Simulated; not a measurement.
# Charge state 0 of H_C in SiC (F-43m)

How does the lattice of SiC (F-43m) respond to H_C at charge 0, and which states lie at the filling edge? The model is a cell of 54 host atoms with 1 C taken out and 1 H put in.

Method: plane-wave PAW DFT, r2SCAN; relaxation and single points of a defect supercell.

### 1. Set-up

The cell holds 54 atoms: 27 Si, 26 C and 1 H. Its edges and angles: a = 9.242 Å, b = 9.242 Å, c = 9.242 Å, α = 60.0°, β = 60.0°, γ = 60.0°. It derives from SiC (space group F-43m). Nearest the centre at fractional (0.417, 0.417, 0.417): H28 at 0.00 Å, Si29 at 1.89 Å, Si33 at 1.89 Å, Si45 at 1.89 Å, Si27 at 1.89 Å, C46 at 3.08 Å, C34 at 3.08 Å, C16 at 3.08 Å.

Screening for the image-charge correction: ε∞ = 7.06, ε0 = 10.43, computed on the host (DFPT, PBEsol, on the r2SCAN cell), and a cell off the functional's own equilibrium shifts the ionic part.

The cell's shortest repeat is 9.2 Å.

Spin is on, and the cell's moment is fixed at 1 μB.

### 2. Relaxation, r2SCAN

Random displacements of about 0.05 Å break the site symmetry at the start, so that the relaxation can reach a distorted minimum if there is one. Forces are taken on a 2×2×2 shifted mesh. The electron count is odd, so at least one spin is unpaired; this run locks the moment at 1 μB.

q0_M1.relax/input.yaml reads:

```yaml
crystal:
  lattice:
    - [0.0, 6.53488873, 6.53488873]
    - [6.53488873, 0.0, 6.53488873]
    - [6.53488873, 6.53488873, 0.0]
  atoms:
    - { symbol: Si, position: [0.0, 0.0, 0.0] }
    - { symbol: C, position: [0.08333333, 0.08333333, 0.08333333] }
    - { symbol: Si, position: [0.0, 0.0, 0.33333333] }
    - { symbol: C, position: [0.08333333, 0.08333333, 0.41666667] }
    - { symbol: Si, position: [0.0, 0.0, 0.66666667] }
    - { symbol: C, position: [0.08333333, 0.08333333, 0.75] }
    - { symbol: Si, position: [0.0, 0.33333333, 0.0] }
    - { symbol: C, position: [0.08333333, 0.41666667, 0.08333333] }
    - { symbol: Si, position: [0.0, 0.33333333, 0.33333333] }
    - { symbol: C, position: [0.08333333, 0.41666667, 0.41666667] }
    - { symbol: Si, position: [0.0, 0.33333333, 0.66666667] }
    - { symbol: C, position: [0.08333333, 0.41666667, 0.75] }
    - { symbol: Si, position: [0.0, 0.66666667, 0.0] }
    - { symbol: C, position: [0.08333333, 0.75, 0.08333333] }
    - { symbol: Si, position: [0.0, 0.66666667, 0.33333333] }
    - { symbol: C, position: [0.08333333, 0.75, 0.41666667] }
    - { symbol: Si, position: [0.0, 0.66666667, 0.66666667] }
    - { symbol: C, position: [0.08333333, 0.75, 0.75] }
    - { symbol: Si, position: [0.33333333, 0.0, 0.0] }
    - { symbol: C, position: [0.41666667, 0.08333333, 0.08333333] }
    - { symbol: Si, position: [0.33333333, 0.0, 0.33333333] }
    - { symbol: C, position: [0.41666667, 0.08333333, 0.41666667] }
    - { symbol: Si, position: [0.33333333, 0.0, 0.66666667] }
    - { symbol: C, position: [0.41666667, 0.08333333, 0.75] }
    - { symbol: Si, position: [0.33333333, 0.33333333, 0.0] }
    - { symbol: C, position: [0.41666667, 0.41666667, 0.08333333] }
    - { symbol: Si, position: [0.33333333, 0.33333333, 0.33333333] }
    - { symbol: H, position: [0.41666667, 0.41666667, 0.41666667] }
    - { symbol: Si, position: [0.33333333, 0.33333333, 0.66666667] }
    - { symbol: C, position: [0.41666667, 0.41666667, 0.75] }
    - { symbol: Si, position: [0.33333333, 0.66666667, 0.0] }
    - { symbol: C, position: [0.41666667, 0.75, 0.08333333] }
    - { symbol: Si, position: [0.33333333, 0.66666667, 0.33333333] }
    - { symbol: C, position: [0.41666667, 0.75, 0.41666667] }
    - { symbol: Si, position: [0.33333333, 0.66666667, 0.66666667] }
    - { symbol: C, position: [0.41666667, 0.75, 0.75] }
    - { symbol: Si, position: [0.66666667, 0.0, 0.0] }
    - { symbol: C, position: [0.75, 0.08333333, 0.08333333] }
    - { symbol: Si, position: [0.66666667, 0.0, 0.33333333] }
    - { symbol: C, position: [0.75, 0.08333333, 0.41666667] }
    - { symbol: Si, position: [0.66666667, 0.0, 0.66666667] }
    - { symbol: C, position: [0.75, 0.08333333, 0.75] }
    - { symbol: Si, position: [0.66666667, 0.33333333, 0.0] }
    - { symbol: C, position: [0.75, 0.41666667, 0.08333333] }
    - { symbol: Si, position: [0.66666667, 0.33333333, 0.33333333] }
    - { symbol: C, position: [0.75, 0.41666667, 0.41666667] }
    - { symbol: Si, position: [0.66666667, 0.33333333, 0.66666667] }
    - { symbol: C, position: [0.75, 0.41666667, 0.75] }
    - { symbol: Si, position: [0.66666667, 0.66666667, 0.0] }
    - { symbol: C, position: [0.75, 0.75, 0.08333333] }
    - { symbol: Si, position: [0.66666667, 0.66666667, 0.33333333] }
    - { symbol: C, position: [0.75, 0.75, 0.41666667] }
    - { symbol: Si, position: [0.66666667, 0.66666667, 0.66666667] }
    - { symbol: C, position: [0.75, 0.75, 0.75] }
  host:
    repeats: [3, 3, 3]
    atoms:
      - { symbol: Si, position: [0.0, 0.0, 0.0] }
      - { symbol: C, position: [0.25, 0.25, 0.25] }
basis:
  ecutwfc: 500
  xc_grid: 2
hamiltonian:
  xc: r2scan
  pseudopotentials: { kind: paw, paw: { folder: soft_1 } }
kpoints:
  mp_grid: { grid: [2, 2, 2], shift: [0.5, 0.5, 0.5] }
magnetization:
  spin_polarized: true
  initial_magnetization: 1
  spin_locking: { lock_magnetization: hard }
scf:
  occupations: { method: fixed }
  max_iter: 100
output:
  forces: true
  charged_corrections:
    epsilon: 7.06
    static_epsilon: 10.43
    defect_position: [0.416667, 0.416667, 0.416667]
relax:
  f_tol: 0.02
  max_steps: 80
  random_displacement: { amplitude: 0.05, seed: 8310 }
checkpoint:
  write: "../q0_M1.relax.run"
  compress: false
  write_wavefunctions: true
  write_every: 100000
```

Started as:

```
> dft run input.yaml --threads 4 --pin off --max-ram 7536MiB --backend cpu --events-out ev --progress --plain --runs-dir out
```

Numbers of over 12 decimals in the logs are rounded to 6 here.

The program printed:

```text
[... repeated set-up lines and file paths are left out, and long positions are rounded to six places ...]
Warning: This run holds its total moment fixed (magnetization.spin_locking.lock_magnetization: hard) and mixes its density by anderson or broyden (scf.mixing.algorithm, typed or taken by auto). [...]
Engine: dft, x86_64-unknown-linux-gnu
Pseudopotentials: kind: paw
Pseudopotential: Si, paw, valence charge 4, recommended cutoff 500 eV (meta_gga), soft_1/Si.paw
Pseudopotential: C, paw, valence charge 4, recommended cutoff 500 eV (meta_gga), soft_1/C.paw
Pseudopotential: H, paw, valence charge 1, recommended cutoff 500 eV (meta_gga), soft_1/H.paw
Functional definition: r2SCAN
  parameter k0 = 0.174
  parameter k1 = 0.065
  parameter a1 = 4.9479
  exchange = r2scan_x(k0 = k0, k1 = k1, a1 = a1)
  correlation = r2scan_c
Crystal: 54 atoms, lattice volume = 558.142 Å³
Basis set: ecut = 500 eV, 14163 PW (Γ), exchange–correlation on 144×144×144 points (8 copies of the dense FFT grid, shifted against one another)
Bands: 161, of which v1, the nominal top of the filled ones, is band 107 counted from 1 (106 counted from 0)
Symmetry: 1 space group operations
k-points: 4 of 8 (time reversal used)
Non-local potential: Si, projectors of the file, l = 0: 2, l = 1: 2, l = 2: 1
Non-local potential: C, projectors of the file, l = 0: 2, l = 1: 2, l = 2: 1
Non-local potential: H, projectors of the file, l = 0: 2, l = 1: 1
PAW form: soft (Blöchl's): semilocal exchange-correlation on the pseudo side does not see the compensation charge
PAW frozen core: Si, regenerated for the run's functional (the file was generated under x = pbe(κ = 0.804, μ = 0.219515), c = pbe(β = 0.066725))
PAW frozen core: C, regenerated for the run's functional (the file was generated under x = pbe(κ = 0.804, μ = 0.219515), c = pbe(β = 0.066725))
PAW one-centre angular grid: Si, 302 points (default); XC on 160 Gauss nodes
PAW one-centre angular grid: C, 302 points (default); XC on 219 of its mesh's 2255 points in the sphere
PAW one-centre angular grid: H, 302 points (default); XC on 160 Gauss nodes
Initial density: superposition of atomic densities (chi_scale 0.1, normalization cell)
Starting moments: Σ|m| = 1 μB on 54 of 54 sites
Initial wavefunctions: pseudopotential atomic-orbital guess
Functional: x = r2scan, c = r2scan; τ floored in thin density (d = 2e-4 eV/Å³)
SCF iter   1: F=—  HF=-23858.628455 eV  |F-HF|=—  |Δ(HF+E_count)|=         —  Δρ=7.17e-2 (↑7.08e-2 ↓7.17e-2)  dr2=1.43e2  dr2_τ=3.67e0  dr2_m=2.03e-2  M=1.000 μB ∫|m|=1.000 μB  β_m=1.20  ethr=3.10e-3  ⟨swp⟩=5.0  Hψ=4495  notcnv=0  defer=412
preconditioner: auto → Resta (q_TF=auto, 2.324 Å⁻¹)  ε∞=3.9  [insulator: Δε(μ)=0.025 eV  Ē_g=13.573 eV  n_scr=112 (ndim 8)  ℏωp=22.9 eV  f_vac=0.000  ε∞_Penn≈3.9]
spin=Collinear: Resta preconditioning applied to the charge; magnetization (m = ρ↑ − ρ↓) channel mixes plain (no charge-response kernel on spin).
SCF iter   2: F=—  HF=-23830.587713 eV  |F-HF|=—  |Δ(HF+E_count)|=    2.80e1  Δρ=4.13e-2 (↑4.13e-2 ↓4.11e-2)  dr2=4.59e1  dr2_τ=1.92e-1  dr2_m=4.06e-3  M=1.000 μB ∫|m|=1.053 μB  β_m=1.20  ethr=3.10e-3  ⟨swp⟩=3.0  Hψ=2261  notcnv=0  defer=415  κ⁻¹=1.0e0(r=1)
SCF iter   3: F=—  HF=-23821.924105 eV  |F-HF|=—  |Δ(HF+E_count)|=    8.66e0  Δρ=1.57e-2 (↑1.57e-2 ↓1.57e-2)  dr2=3.91e0  dr2_τ=1.70e-2  dr2_m=8.23e-4  M=1.000 μB ∫|m|=1.231 μB  β_m=1.20  ethr=3.10e-3  ⟨swp⟩=3.0  Hψ=2264  notcnv=0  defer=415  κ⁻¹=6.0e-2(r=2)
SCF iter   4: F=—  HF=-23822.293392 eV  |F-HF|=—  |Δ(HF+E_count)|=   3.69e-1  Δρ=1.04e-2 (↑1.04e-2 ↓1.04e-2)  dr2=1.42e0  dr2_τ=7.24e-3  dr2_m=8.56e-4  M=1.000 μB ∫|m|=1.327 μB  β_m=1.20  ethr=1.83e-3  ⟨swp⟩=3.0  Hψ=1966  notcnv=0  defer=416  κ⁻¹=3.8e-3(r=3)
SCF iter   5: F=—  HF=-23822.550100 eV  |F-HF|=—  |Δ(HF+E_count)|=   2.57e-1  Δρ=1.40e-3 (↑1.40e-3 ↓1.26e-3)  dr2=4.05e-2  dr2_τ=3.72e-4  dr2_m=5.09e-4  M=1.000 μB ∫|m|=1.584 μB  β_m=1.20  ethr=6.68e-4  ⟨swp⟩=3.0  Hψ=1583  notcnv=0  defer=420  κ⁻¹=8.9e-5(r=4)
SCF iter   6: F=—  HF=-23822.553522 eV  |F-HF|=—  |Δ(HF+E_count)|=   3.42e-3  Δρ=7.95e-4 (↑7.95e-4 ↓7.49e-4)  dr2=1.24e-2  dr2_τ=6.96e-5  dr2_m=1.35e-4  M=1.000 μB ∫|m|=1.617 μB  β_m=1.20  ethr=1.90e-5  ⟨swp⟩=3.0  Hψ=1806  notcnv=0  defer=420  κ⁻¹=6.9e-5(r=5)
SCF iter   7: F=—  HF=-23822.557952 eV  |F-HF|=—  |Δ(HF+E_count)|=   4.43e-3  Δρ=3.97e-4 (↑3.97e-4 ↓3.84e-4)  dr2=2.11e-3  dr2_τ=1.04e-5  dr2_m=4.33e-5  M=1.000 μB ∫|m|=1.680 μB  β_m=1.20  ethr=5.81e-6  ⟨swp⟩=3.1  Hψ=1775  notcnv=0  defer=420  κ⁻¹=6.8e-6(r=6)
SCF iter   8: F=—  HF=-23822.558792 eV  |F-HF|=—  |Δ(HF+E_count)|=   8.40e-4  Δρ=2.11e-4 (↑2.11e-4 ↓2.03e-4)  dr2=6.96e-4  dr2_τ=2.57e-6  dr2_m=2.01e-5  M=1.000 μB ∫|m|=1.713 μB  β_m=1.20  ethr=9.91e-7  ⟨swp⟩=3.0  Hψ=2070  notcnv=0  defer=420  κ⁻¹=3.2e-6(r=7)
SCF iter   9: F=—  HF=-23822.559349 eV  |F-HF|=—  |Δ(HF+E_count)|=   5.56e-4  Δρ=6.89e-5 (↑6.89e-5 ↓5.85e-5)  dr2=6.47e-5  dr2_τ=3.18e-7  dr2_m=4.43e-6  M=1.000 μB ∫|m|=1.752 μB  β_m=1.20  ethr=3.27e-7  ⟨swp⟩=3.0  Hψ=2483  notcnv=0  defer=420  κ⁻¹=4.2e-7(r=8)
SCF iter  10: F=—  HF=-23822.559401 eV  |F-HF|=—  |Δ(HF+E_count)|=   5.21e-5  Δρ=4.14e-5 (↑4.14e-5 ↓3.80e-5)  dr2=2.50e-5  dr2_τ=8.95e-8  dr2_m=9.28e-7  M=1.000 μB ∫|m|=1.758 μB  β_m=1.20  ethr=3.04e-8  ⟨swp⟩=3.0  Hψ=2402  notcnv=0  defer=420  κ⁻¹=2.8e-7(r=8)
SCF iter  11: F=—  HF=-23822.559420 eV  |F-HF|=—  |Δ(HF+E_count)|=   1.90e-5  Δρ=2.13e-5 (↑2.13e-5 ↓2.03e-5)  dr2=6.45e-6  dr2_τ=2.26e-8  dr2_m=3.21e-7  M=1.000 μB ∫|m|=1.761 μB  β_m=1.20  ethr=4.69e-9  ⟨swp⟩=5.1  Hψ=4402  notcnv=0  κ⁻¹=1.0e-6(r=8)
SCF iter  12: F=—  HF=-23822.559428 eV  |F-HF|=—  |Δ(HF+E_count)|=   8.16e-6  Δρ=9.04e-6 (↑9.04e-6 ↓8.40e-6)  dr2=1.14e-6  dr2_τ=5.70e-9  dr2_m=8.00e-8  M=1.000 μB ∫|m|=1.765 μB  β_m=1.20  ethr=3.03e-9  ⟨swp⟩=5.0  Hψ=4318  notcnv=0  κ⁻¹=4.2e-7(r=8)
SCF iter  13: F=-23822.559429 eV  HF=-23822.559429 eV  |F-HF|=5.43e-8  |Δ(HF+E_count)|=   1.44e-6  Δρ=4.38e-6 (↑4.38e-6 ↓4.10e-6)  dr2=2.77e-7  dr2_τ=1.33e-9  dr2_m=2.24e-8  M=1.000 μB ∫|m|=1.767 μB  ethr=5.35e-10  ⟨swp⟩=4.0  Hψ=3654  notcnv=0
SCF 1 converged in 13 iterations: F = -23822.559429 eV  dr2 = 2.77e-7
  greatest PAW one-centre occupation: 0.669 electrons in one spin orbital (limit 2), on the C atom at site 25 (counted from 0), in its partial waves of l = 0
relax step   1: F+E_penalty+E_count = -23822.55942924 eV  Δ(F+E_penalty+E_count) = +0.000e0 eV  max|allowed force component| = 1.893e0 eV/Å  Δτ_max = 0.0000 Å  (13 SCF iters, dr2 threshold 1.00e-5 eV, accepted)
[... the SCF cycles and remarks between the steps are left out from here to the last step ...]
[...]
relax step  11: F+E_penalty+E_count = -23825.21646560 eV  Δ(F+E_penalty+E_count) = -2.465e-4 eV  max|allowed force component| = 1.316e-1 eV/Å  Δτ_max = 0.0473 Å  (8 SCF iters, dr2 threshold 9.27e-7 eV, accepted)
relax step  12: F+E_penalty+E_count = -23825.22091617 eV  Δ(F+E_penalty+E_count) = -4.451e-3 eV  max|allowed force component| = 3.008e-2 eV/Å  Δτ_max = 0.0154 Å  (8 SCF iters, dr2 threshold 1.08e-6 eV, accepted)
SCF iter   1: F=—  HF=-23825.221413 eV  |F-HF|=—  |Δ(HF+E_count)|=         —  Δρ=1.71e-4 (↑1.60e-4 ↓1.71e-4)  dr2=6.78e-4  dr2_τ=6.83e-5  dr2_m=1.51e-6  M=1.000 μB ∫|m|=1.117 μB  β_m=1.20  ethr=2.71e-6  ⟨swp⟩=5.0  Hψ=2561  notcnv=0  defer=420
SCF iter   2: F=—  HF=-23825.221410 eV  |F-HF|=—  |Δ(HF+E_count)|=   2.60e-6  Δρ=1.20e-4 (↑1.19e-4 ↓1.20e-4)  dr2=3.08e-4  dr2_τ=6.04e-7  dr2_m=1.29e-7  M=1.000 μB ∫|m|=1.118 μB  β_m=1.20  ethr=3.18e-7  ⟨swp⟩=2.0  Hψ=1996  notcnv=0  defer=420  κ⁻¹=1.0e0(r=1)
SCF iter   3: F=—  HF=-23825.221369 eV  |F-HF|=—  |Δ(HF+E_count)|=   4.09e-5  Δρ=5.43e-5 (↑5.43e-5 ↓5.39e-5)  dr2=4.87e-5  dr2_τ=1.49e-7  dr2_m=4.91e-8  M=1.000 μB ∫|m|=1.118 μB  β_m=1.20  ethr=1.45e-7  ⟨swp⟩=2.0  Hψ=1549  notcnv=0  defer=385  κ⁻¹=1.6e-1(r=2)
SCF iter   4: F=—  HF=-23825.221145 eV  |F-HF|=—  |Δ(HF+E_count)|=   2.25e-4  Δρ=2.02e-5 (↑2.01e-5 ↓2.02e-5)  dr2=8.12e-6  dr2_τ=1.67e-8  dr2_m=1.40e-8  M=1.000 μB ∫|m|=1.118 μB  β_m=1.20  ethr=2.29e-8  ⟨swp⟩=2.0  Hψ=1549  notcnv=0  defer=384  κ⁻¹=6.0e-3(r=3)
SCF iter   5: F=—  HF=-23825.221145 eV  |F-HF|=—  |Δ(HF+E_count)|=   2.32e-7  Δρ=5.21e-6 (↑4.95e-6 ↓5.21e-6)  dr2=4.14e-7  dr2_τ=2.57e-9  dr2_m=1.47e-8  M=1.000 μB ∫|m|=1.118 μB  β_m=1.20  ethr=3.81e-9  ⟨swp⟩=2.0  Hψ=1549  notcnv=0  defer=384  κ⁻¹=5.2e-4(r=4)
SCF iter   6: F=—  HF=-23825.221145 eV  |F-HF|=—  |Δ(HF+E_count)|=   1.68e-7  Δρ=3.12e-6 (↑2.89e-6 ↓3.12e-6)  dr2=1.46e-7  dr2_τ=9.23e-10  dr2_m=1.34e-9  M=1.000 μB ∫|m|=1.118 μB  β_m=1.20  ethr=4.69e-11  ⟨swp⟩=5.0  Hψ=4288  notcnv=0  κ⁻¹=2.8e-4(r=5)
SCF iter   7: F=—  HF=-23825.221145 eV  |F-HF|=—  |Δ(HF+E_count)|=   4.50e-8  Δρ=1.25e-6 (↑1.25e-6 ↓1.10e-6)  dr2=1.86e-8  dr2_τ=1.76e-10  dr2_m=8.05e-10  M=1.000 μB ∫|m|=1.118 μB  β_m=1.20  ethr=4.69e-11  ⟨swp⟩=4.0  Hψ=3668  notcnv=0  κ⁻¹=5.0e-5(r=6)
SCF iter   8: F=-23825.221145 eV  HF=-23825.221145 eV  |F-HF|=2.72e-9  |Δ(HF+E_count)|=   1.64e-8  Δρ=5.84e-7 (↑5.84e-7 ↓5.84e-7)  dr2=4.96e-9  dr2_τ=4.40e-11  dr2_m=4.53e-11  M=1.000 μB ∫|m|=1.118 μB  ethr=8.75e-12  ⟨swp⟩=4.0  Hψ=2903  notcnv=0
SCF 13 converged in 8 iterations: F = -23825.221145 eV  dr2 = 4.96e-9
relax step  13: F+E_penalty+E_count = -23825.22114504 eV  Δ(F+E_penalty+E_count) = -2.289e-4 eV  max|allowed force component| = 1.716e-2 eV/Å  Δτ_max = 0.0106 Å  (8 SCF iters, accepted)
NSCF: frozen V_eff on 4 k-points
the band table was solved once a step of the walk had ended and its energy, with any forces and stress, was formed, with the checks that follow a solve (7572 applications of the Hamiltonian). They found nothing against the state; [...]
iter 1 solved again at ethr=2.33e-12 eV; its pass at ethr=3.10e-3 eV (dr2=4.97e-9 eV) is discarded
SCF iter   1: F=—  HF=-23825.221145 eV  |F-HF|=—  |Δ(HF+E_count)|=         —  Δρ=5.84e-7 (↑5.84e-7 ↓5.84e-7)  dr2=4.95e-9  dr2_τ=4.39e-11  dr2_m=4.61e-11  M=1.000 μB ∫|m|=1.118 μB  β_m=1.20  ethr=2.33e-12  ⟨swp⟩=2.1  Hψ=4453  notcnv=0
SCF iter   2: F=-23825.221145 eV  HF=-23825.221145 eV  |F-HF|=1.77e-9  |Δ(HF+E_count)|=   1.66e-9  Δρ=4.34e-7 (↑4.34e-7 ↓4.27e-7)  dr2=2.70e-9  dr2_τ=2.01e-11  dr2_m=3.19e-12  M=1.000 μB ∫|m|=1.118 μB  ethr=2.32e-12  ⟨swp⟩=2.5  Hψ=2140  notcnv=0
SCF 14 converged in 2 iterations: F = -23825.221145 eV  dr2 = 2.70e-9
NSCF: frozen V_eff on 4 k-points
the band table was solved once a step of the walk had ended and its energy, with any forces and stress, was formed, with the checks that follow a solve (4817 applications of the Hamiltonian). They found nothing against the state; [...]
SCF converged after 2 iterations
Stability not checked: this state was not tested for a lower state beside it, because the mixer in use, unlike msr1, does not test its closes by its own steps (another_mixer; see scf.mixing.algorithm and scf.lower_state_search)
Magnetization: 1.0000 μB (107.0000 up, 106.0000 down)
Absolute magnetization: 1.1204 μB (∫|ρ↑−ρ↓|, with the PAW one-centre terms)
Spin contamination: 0.0090 ħ² per cell (⟨S²⟩ above its minimum at these occupations)
Per-site moments (μB) at R_I (Å): [(0.000135785, 0.777880), (0.000235149, 0.774884), (0.003356, 0.771824), [... 51 left out ...]
Free energy (F): -23825.221145 eV
Harris-Foulkes:  -23825.221145 eV  (|F-HF|=1.77e-9)
Internal energy: -23825.221145 eV  (E = F + TS)
E sigma→0 (E₀):  -23825.221145 eV
Fermi energy:    11.008397 (↑ 11.008397, ↓ 9.802053) eV
--- Per-component energies (eV) ---
  E_band       = 660.540609
  E_kinetic    = 3533.592888
  E_local      = -2581.939359  (includes V_loc(G=0)·N_el)
  E_nonlocal   = 1166.577176
  E_hartree    = 884.924855
  E_xc         = -2699.058040
  E_vxc        = -3126.839845  (∫ρ·V_xc dr)
  E_paw        = -16636.666248  (= ΣΔE_a)
  E_vpaw       = -245.995368  (= ΣTr[D̂ρ^β])
  E_aug_tail   = 0.000312  (compensation charges beyond the density's cutoff)
  E_vtau       = 145.295166  (kinetic-family band-sum trace: ∫τ·v_τ [+ j·A + Jᵃ·Aᵃ] dr)
  E_ewald      = -7489.944914
  E_core_change = -2.707815  (= ΣΔE_core)
  E_smearing   = -0.000000  (= −TS)
  E_closure    = -0.000000  (closes the sum)
  Σ components = -23825.221145   (vs F -23825.221145, Δ=0.00e0)
--- Forces (eV/Å), atoms counted from 1 ---
  atom   1  Si     0.00243159    -0.00086713    -0.00286947
  atom   2  C      0.00005748     0.00126575    -0.00106769
  [... 9 atoms left out ...]
  atom  12  C      0.00600396    -0.00004243    -0.00728956
  [... 3 atoms left out ...]
  atom  16  C      0.00348555    -0.00734799     0.00339971
  [... 10 atoms left out ...]
  atom  27  Si    -0.00755396    -0.01271525    -0.01224855
  atom  28  H     -0.01724430     0.00142481     0.00718356
  atom  29  Si     0.01540432     0.00474218     0.00495512
  atom  30  C      0.00506892     0.00826104    -0.00123021
  [... 2 atoms left out ...]
  atom  33  Si     0.00251678     0.00135826     0.00491699
  atom  34  C      0.00159767    -0.00182856     0.00612108
  [... 10 atoms left out ...]
  atom  45  Si    -0.00092473     0.00984013     0.00581482
  atom  46  C     -0.00229051     0.00321678     0.00559787
  [... 8 atoms left out ...]
  max |Σ_I F_I| component: 4.48e-3 eV/Å
--- Band table (eV; the first three rows and the last of 8) ---
  k-point 0 ↑: bands = ["-6.7802", "-5.6941", "-5.0443", "-5.0232", [... 153 left out ...] "17.7913", "17.8628", "18.0450", "18.2432"]
  k-point 1 ↑: bands = ["-6.4115", "-6.0575", "-5.6788", "-5.3663", [... 153 left out ...] "17.7851", "17.8446", "17.9501", "17.9931"]
  [... further k-points left out ...]
--- Relaxed structure (13 steps of the walk, 13 accepted, 0 SCFs on fresh bases) ---
  F+E_penalty+E_count = -23825.22114504 eV   max|allowed force component| = 1.716e-2 eV/Å
  atoms:
    - { symbol: Si, position: [-0.001041, 0.000911, 0.000975] }
    - { symbol: C, position: [0.083412, 0.083633, 0.083704] }
    [... 9 atoms left out ...]
    - { symbol: C, position: [0.078200, 0.422121, 0.750959] }
    [... 3 atoms left out ...]
    - { symbol: C, position: [0.078174, 0.750909, 0.422218] }
    [... 10 atoms left out ...]
    - { symbol: Si, position: [0.332394, 0.326855, 0.326951] }
    - { symbol: H, position: [0.490426, 0.342420, 0.342725] }
    - { symbol: Si, position: [0.326410, 0.356116, 0.657249] }
    - { symbol: C, position: [0.414836, 0.421954, 0.751089] }
    [... 2 atoms left out ...]
    - { symbol: Si, position: [0.326387, 0.657236, 0.356271] }
    - { symbol: C, position: [0.414835, 0.751079, 0.422042] }
    [... 10 atoms left out ...]
    - { symbol: Si, position: [0.679855, 0.326971, 0.326977] }
    - { symbol: C, position: [0.749344, 0.417065, 0.417138] }
    [... 8 atoms left out ...]
```

Run time: 8.2 min. Hardware: 4 threads of Intel Xeon Platinum 8259CL at 2.50GHz (Skylake/Cascade Lake), shared host; peak memory 3.3 GiB.

Relaxation path:

| step | energy less that of the first step (eV) | largest force component (eV/Å) |
| --- | --- | --- |
| 1 | 0.0000 | 1.8927 |
| 2 | -1.2404 | 1.0821 |
| 3 | -1.7614 | 0.5573 |
| 4 | -1.9704 | 0.6715 |
| 5 | -2.1484 | 1.0570 |
| 6 | -2.2746 | 0.8204 |
| 7 | -2.4314 | 0.6049 |
| 8 | -2.5503 | 0.4660 |
| 9 | -2.5886 | 0.5216 |
| 10 | -2.6568 | 0.1218 |
| 11 | -2.6570 | 0.1316 |
| 12 | -2.6615 | 0.0301 |
| 13 | -2.6617 | 0.0172 |

The atoms that moved most (Å, from the sites as typed, ahead of the random displacement, the mean shift of all atoms taken out):

```
atom      dx      dy      dz  length
 H28  -0.967   0.000  -0.001   0.967
Si33   0.090   0.106  -0.105   0.174
Si29   0.089  -0.105   0.106   0.174
Si27  -0.083  -0.046  -0.047   0.106
Si45  -0.082   0.046   0.047   0.105
 C32   0.027   0.062  -0.062   0.092
 C24   0.027  -0.062   0.062   0.092
Si17   0.060  -0.015  -0.015   0.064
```

The largest force component ends at 0.0172 eV/Å, within the tolerance of 0.02 eV/Å. The energy fell by 2.66 eV, counted from the randomly displaced start.

Neighbours of H28 at the end:

```csv
atom,distance (Å)
Si27,1.618
Si45,1.619
C22,2.526
C40,2.527
C26,2.527
C44,2.529
Si29,2.556
Si33,2.558
```

(Part 1 of 2 ends here.)

[Logs are printed without paths, hosts, clocks, repeated set-up lines and the standing remarks that a program may print on its own settings, such as how far it seeks lower states.]

[Hosts, paths, dates, database ids (printed as entryN), source tags and the programs' standing remarks are cut or masked in the printed files.]

[A defect's name tells the site on which it was built; relaxed atoms can leave that site.]

[For some hosts the program warned that the k-mesh of the response run may be too coarse for force constants and the static dielectric constant; such warnings are not shown here.]
